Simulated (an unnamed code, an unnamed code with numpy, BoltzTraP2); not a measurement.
# InP: gap and masses at several levels of theory, part 2 of 2

Which level of theory is worth its cost for the band edges of InP?

unnamed code; DFT LDA, scalar-relativistic, plane waves, PAW (the session's first sound run).

So far, gap on the ground-state mesh (eV): step 2 (run at the given cell, LDA) 0.482; step 6 (self-consistent run, BLYP) 0.600; step 7 (curvature at the band edges, BLYP) 0.600; step 8 (ground state, r2SCAN) 1.16; step 9 (curvature at the band edges, r2SCAN) 1.16.

The database entry behind the starting cell differs from later determinations by our own check (0.1 to 0.3 % short, probably kX units), so it need not match the best structure at ambient conditions.

## (10) Ground state, PBE

The same cell under PBE, so that only the level of theory changes.

This step: DFT PBE, scalar-relativistic, plane waves, PAW (unnamed code).

File input.yaml:

```yaml
crystal:
  lattice:
    - [0.0, 2.9305, 2.9305]
    - [2.9305, 0.0, 2.9305]
    - [2.9305, 2.9305, 0.0]
  atoms:
    - { symbol: In, position: [0.0, 0.0, 0.0] }
    - { symbol: P, position: [0.75, 0.75, 0.75] }
kpoints:
  mp_grid: { grid: [10, 10, 10] }
hamiltonian:
  xc: pbe
scf:
  occupations: { method: gaussian, width: 0.01 }
output:
  forces: true
  stress: true
  eigenvalues: true
  populations: true
```

The run is started by

```sh
dft run input.yaml --threads 4 --pin off --max-ram 9216MiB --backend cpu --events-out ev --progress --plain --runs-dir out
```

Numbers of over 12 decimals in the logs are rounded to 6 here.

Log:

```text
[...]
Crystal: 2 atoms, lattice volume = 50.333 Å³
Basis set: ecut = 420 eV, 941 PW (Γ), exchange–correlation on 60×60×60 points (8 copies of the dense FFT grid, shifted against one another)
Bands: 13, of which v1, the nominal top of the filled ones, is band 9 counted from 1 (8 counted from 0)
Symmetry: 24 space group operations
[...]
k-points: 47 of 1000 (time reversal used)
[...]
k-point 1: bands = [... 5 lower, -4.4065, 5.8383, 6.8712, 6.8712, 8.4973, 11.1531, 11.2723, 11.2723]
  k-point 2: bands = [... 5 lower, -4.0763, 4.3038, 6.5897, 6.5897, 8.8329, 11.6461, 11.6461, 11.7807]
  k-point 46: bands = [... 5 lower, -2.0724, 1.3827, 4.0998, 4.1341, 10.7866, 11.0333, 13.1439, 13.5844]
--- Löwdin populations: 2 sites ---
  site symbol       q [e]
     0     In     12.6958
     1      P      5.2602
  spilling = 0.002448 (of n_electrons = 18.000000)
[key lines of the parts left out:]
SCF converged after 6 iterations
Free energy (F): -6353.982693 eV
Fermi energy:    7.353201 eV
P = ⅓ Tr σ = 3.3419 GPa (33.419 kbar)
```

The job ended after 2 s (4 threads of Intel Xeon Platinum 8259CL at 2.50GHz (Skylake/Cascade Lake), shared host; peak memory 0.42 GiB; 6.3 s of CPU time).

This step gave:

| Item | Value |
| --- | --- |
| free energy | -6353.9827 eV |
| pressure | 3.342 GPa |
| energy per atom | -3176.9913 eV |
| gap on the ground-state mesh | 0.7158 eV |
| direct gap on the ground-state mesh | 0.7158 eV |

Against step 8 (now PBE and cutoff 420 eV), the gap on the ground-state mesh goes from 1.16 to 0.716 eV and the pressure goes from 1.69 GPa to 3.34 GPa.

## (11) Effective masses, PBE

The geometry of step 7 again, with the functional changed.

input.yaml, the sections that differ from step 10:

```yaml
scf:
  occupations: { method: gaussian, width: 0.01 }
  n_extra_bands: 8
output:
  eigenvalues: true
  eigenstates:
    kpoints:
      - [0.0, 0.0, 0.0]
      - [0.0, 0.003731228, 0.003731228]
      - [0.003731228, 0.0, 0.003731228]
      - [0.003731228, 0.003731228, 0.0]
      - [0.002638377, 0.002638377, 0.005276754]
      - [-0.002638377, 0.002638377, 0.0]
      - [0.002638377, 0.005276754, 0.002638377]
      - [-0.002638377, 0.0, 0.002638377]
      [... 151 more points cut here ...]
checkpoint:
  read: start.run
  write: ck
  compress: false
  write_wavefunctions: false
  write_every: 100000
# crystal, kpoints, hamiltonian: as in step 10
```

Log:

```text
[...]
Crystal: 2 atoms, lattice volume = 50.333 Å³
Basis set: ecut = 420 eV, 941 PW (Γ)
Bands: 17, of which v1, the nominal top of the filled ones, is band 9 counted from 1 (8 counted from 0)
Symmetry: 24 space group operations
[...]
k-points: 47 of 1000 (time reversal used)
[...]
--- Band table (eV; the first three rows and the last of 47) ---
  k-point 0: bands = [... 5 lower, -4.5216, 6.9951, 6.9951, 6.9951, 7.7109, 11.0855, 11.0855, 11.0855, ... 4 higher]
  k-point 1: bands = [... 5 lower, -4.4066, 5.8382, 6.8711, 6.8711, 8.4972, 11.1530, 11.2722, 11.2722, ... 4 higher]
  k-point 2: bands = [... 5 lower, -4.0764, 4.3037, 6.5896, 6.5896, 8.8328, 11.6460, 11.6460, 11.7806, ... 4 higher]
  k-point 46: bands = [... 5 lower, -2.0725, 1.3826, 4.0998, 4.1340, 10.7865, 11.0332, 13.1438, 13.5844, ... 4 higher]
[key lines of the parts left out:]
SCF converged after 3 iterations
Free energy (F): -6353.982691 eV
Fermi energy:    7.353073 eV
```

Elapsed: 4.5 s, on 4 threads; peak memory 0.41 GiB.

Numbers from this step:

```
gap                             : 0.7158 eV
least direct gap at the extrema : 0.7158 eV
```

Principal masses from central differences at 0.008 and 0.03 1/Å; none where several bands meet, where no mass tensor could be fitted or where the gap at the point is too small for a parabola. Band extrema:

```csv
band,point,k1,k2,k3,valleys in the zone,degeneracy,E - E_VBM (eV),direct gap there (eV),m1 (m_e),m2 (m_e),m3 (m_e),DOS mass of one valley (m_e),conductivity mass (m_e),non-parabolicity (1/eV)
conduction,Γ,0,0,0,1,1,0.7158,0.7158,0.0566,0.0566,0.0566,0.0566,0.0566,1.4
conduction,L,0,0,-0.5,4,1,1.504,2.475,0.141,0.141,2.16,0.35,0.205,-
valence,Γ,0,0,0,1,3,0,0.7158,-,-,-,-,-,-
```

The gap goes from 0.48 eV at the first level to 0.72 eV.

## (12) Self-consistent run, PBEsol

The same cell under PBEsol, so that only the level of theory changes.

This step: DFT PBEsol, scalar-relativistic, plane waves, PAW (unnamed code).

input.yaml, the sections that differ from step 11:

```yaml
hamiltonian:
  xc: pbesol
scf:
  occupations: { method: gaussian, width: 0.01 }
output:
  forces: true
  stress: true
  eigenvalues: true
  populations: true
# crystal, kpoints: as in step 11
# checkpoint: removed
```

Log:

```text
[...]
Crystal: 2 atoms, lattice volume = 50.333 Å³
Basis set: ecut = 420 eV, 941 PW (Γ), exchange–correlation on 60×60×60 points (8 copies of the dense FFT grid, shifted against one another)
Bands: 13, of which v1, the nominal top of the filled ones, is band 9 counted from 1 (8 counted from 0)
Symmetry: 24 space group operations
[...]
k-points: 47 of 1000 (time reversal used)
[...]
k-point 1: bands = [... 5 lower, -4.5367, 5.7022, 6.7661, 6.7661, 8.3204, 10.9645, 11.0941, 11.0941]
  k-point 2: bands = [... 5 lower, -4.2035, 4.1592, 6.4800, 6.4800, 8.6426, 11.4712, 11.4712, 11.5854]
  k-point 46: bands = [... 5 lower, -2.1668, 1.2177, 3.9492, 3.9785, 10.5807, 10.8713, 12.9482, 13.3661]
--- Löwdin populations: 2 sites ---
  site symbol       q [e]
     0     In     12.7295
     1      P      5.2271
  spilling = 0.002409 (of n_electrons = 18.000000)
[key lines of the parts left out:]
SCF converged after 6 iterations
Free energy (F): -6265.866144 eV
Fermi energy:    7.201256 eV
P = ⅓ Tr σ = 0.6056 GPa (6.056 kbar)
```

It took 1.6 s on 4 threads; peak memory 0.43 GiB; 5.1 s of CPU time.

This step gave:

- free energy: -6265.8661 eV
- pressure: 0.6056 GPa
- energy per atom: -3132.9331 eV
- gap on the ground-state mesh: 0.6168 eV
- direct gap on the ground-state mesh: 0.6168 eV

Against step 10 (now PBEsol), the gap on the ground-state mesh goes from 0.716 to 0.617 eV and the pressure goes from 3.34 GPa to 0.606 GPa.

## (13) Effective masses, PBEsol

Against step 11, at the same geometry, the functional changes.

input.yaml, the sections that differ from step 12:

```yaml
scf:
  occupations: { method: gaussian, width: 0.01 }
  n_extra_bands: 8
output:
  eigenvalues: true
  eigenstates:
    kpoints:
      - [0.0, 0.0, 0.0]
      - [0.0, 0.003731228, 0.003731228]
      - [0.003731228, 0.0, 0.003731228]
      - [0.003731228, 0.003731228, 0.0]
      - [0.002638377, 0.002638377, 0.005276754]
      - [-0.002638377, 0.002638377, 0.0]
      - [0.002638377, 0.005276754, 0.002638377]
      - [-0.002638377, 0.0, 0.002638377]
      [... 151 more points cut here ...]
checkpoint:
  read: start.run
  write: ck
  compress: false
  write_wavefunctions: false
  write_every: 100000
# crystal, kpoints, hamiltonian: as in step 12
```

Log:

```text
[...]
Crystal: 2 atoms, lattice volume = 50.333 Å³
Basis set: ecut = 420 eV, 941 PW (Γ)
Bands: 17, of which v1, the nominal top of the filled ones, is band 9 counted from 1 (8 counted from 0)
Symmetry: 24 space group operations
[...]
k-points: 47 of 1000 (time reversal used)
[...]
--- Band table (eV; the first three rows and the last of 47) ---
  k-point 0: bands = [... 5 lower, -4.6526, 6.8927, 6.8927, 6.8927, 7.5096, 10.9048, 10.9048, 10.9048, ... 4 higher]
  k-point 1: bands = [... 5 lower, -4.5367, 5.7022, 6.7661, 6.7661, 8.3204, 10.9645, 11.0941, 11.0941, ... 4 higher]
  k-point 2: bands = [... 5 lower, -4.2035, 4.1592, 6.4800, 6.4800, 8.6426, 11.4711, 11.4711, 11.5854, ... 4 higher]
  k-point 46: bands = [... 5 lower, -2.1668, 1.2176, 3.9492, 3.9785, 10.5806, 10.8713, 12.9482, 13.3661, ... 4 higher]
[key lines of the parts left out:]
SCF converged after 3 iterations
Free energy (F): -6265.866145 eV
Fermi energy:    7.201240 eV
```

Wall time 4.5 s (4 threads); peak memory 0.41 GiB.

Numbers from this step:

| Property | Result |
| --- | --- |
| gap | 0.6168 eV |
| least direct gap at the extrema | 0.6168 eV |

Principal masses from central differences at 0.008 and 0.03 1/Å; none where several bands meet, where no mass tensor could be fitted or where the gap at the point is too small for a parabola. Band extrema:

```
      band  point  k1  k2    k3  valleys in the zone  degeneracy  E - E_VBM (eV)  direct gap there (eV)  m1 (m_e)  m2 (m_e)  m3 (m_e)  DOS mass of one valley (m_e)  conductivity mass (m_e)  non-parabolicity (1/eV)
conduction      Γ   0   0     0                    1           1          0.6168                 0.6168    0.0491    0.0491    0.0491                        0.0491                   0.0491                      1.6
conduction      L   0   0  -0.5                    4           1           1.403                  2.387     0.136     0.136      2.14                          0.34                    0.197                        -
   valence      Γ   0   0     0                    1           3               0                 0.6168         -         -         -                             -                        -                        -
```

The gap goes from 0.48 eV at the first level to 0.62 eV.

## (14) The levels side by side

This step: a comparison of the levels above (unnamed code with numpy post-processing).

Conductivity masses. Electrons: from the curvature at the edge. Holes: thermal values at 300 K, over all valleys and branches. CPU times add up the ground-state, band and mass runs of each level on shared hosts; where the first level's ground state is a relaxation, they do not compare like with like.

| level | gap (eV) | VBM | CBM | electron conductivity mass (mₑ) | hole conductivity mass (mₑ) | CPU (s) |
| --- | --- | --- | --- | --- | --- | --- |
| LDA, PAW | 0.482 | Γ | Γ | 0.0389 | 0.459 | 34 |
| PBE, spin-orbit coupling, PAW | 0.688 | Γ | Γ | 0.0568 | 0.559 | 190 |
| BLYP, PAW | 0.600 | Γ | Γ | 0.048 | 0.484 | 47 |
| r2SCAN, PAW | 1.165 | Γ | Γ | 0.0815 | 0.48 | 102 |
| PBE, PAW | 0.716 | Γ | Γ | 0.0566 | 0.474 | 47 |
| PBEsol, PAW | 0.617 | Γ | Γ | 0.0491 | 0.462 | 45 |

## (15) Summary of results

* LDA, PAW: gap 0.48 eV, Γ to Γ, electron conductivity mass 0.0389 mₑ
* PBE, spin-orbit coupling, PAW: gap 0.69 eV, Γ to Γ, electron conductivity mass 0.0568 mₑ
* BLYP, PAW: gap 0.60 eV, Γ to Γ, electron conductivity mass 0.048 mₑ
* r2SCAN, PAW: gap 1.17 eV, Γ to Γ, electron conductivity mass 0.0815 mₑ
* PBE, PAW: gap 0.72 eV, Γ to Γ, electron conductivity mass 0.0566 mₑ
* PBEsol, PAW: gap 0.62 eV, Γ to Γ, electron conductivity mass 0.0491 mₑ

In words: The electron mass follows the gap, from 0.039 to 0.082 mₑ, so it needs a level that gets the gap right. At the common cell the levels leave pressures from -1.2 to 6.8 GPa; each relaxed on its own would give another gap. Spin–orbit coupling changes the gap by -0.03 eV. The widest gap comes from a level without spin–orbit coupling, which acts on the edges that have heavy-atom p or d character. Every level here is semilocal, and such functionals tend to give gaps that are too small, so their spread is no measure of the error. All levels share one cell, so the differences come from the level of theory, with the cutoffs and files that go with it.

[Launcher and loader lines and one remark on files are left out of these logs.]

[Logs are printed without paths, hosts, clocks, repeated set-up lines and the standing remarks that a program may print on its own settings, such as how far it seeks lower states.]

[Hosts, paths, dates, database ids (printed as entryN), source tags and the programs' standing remarks are cut or masked in the printed files.]
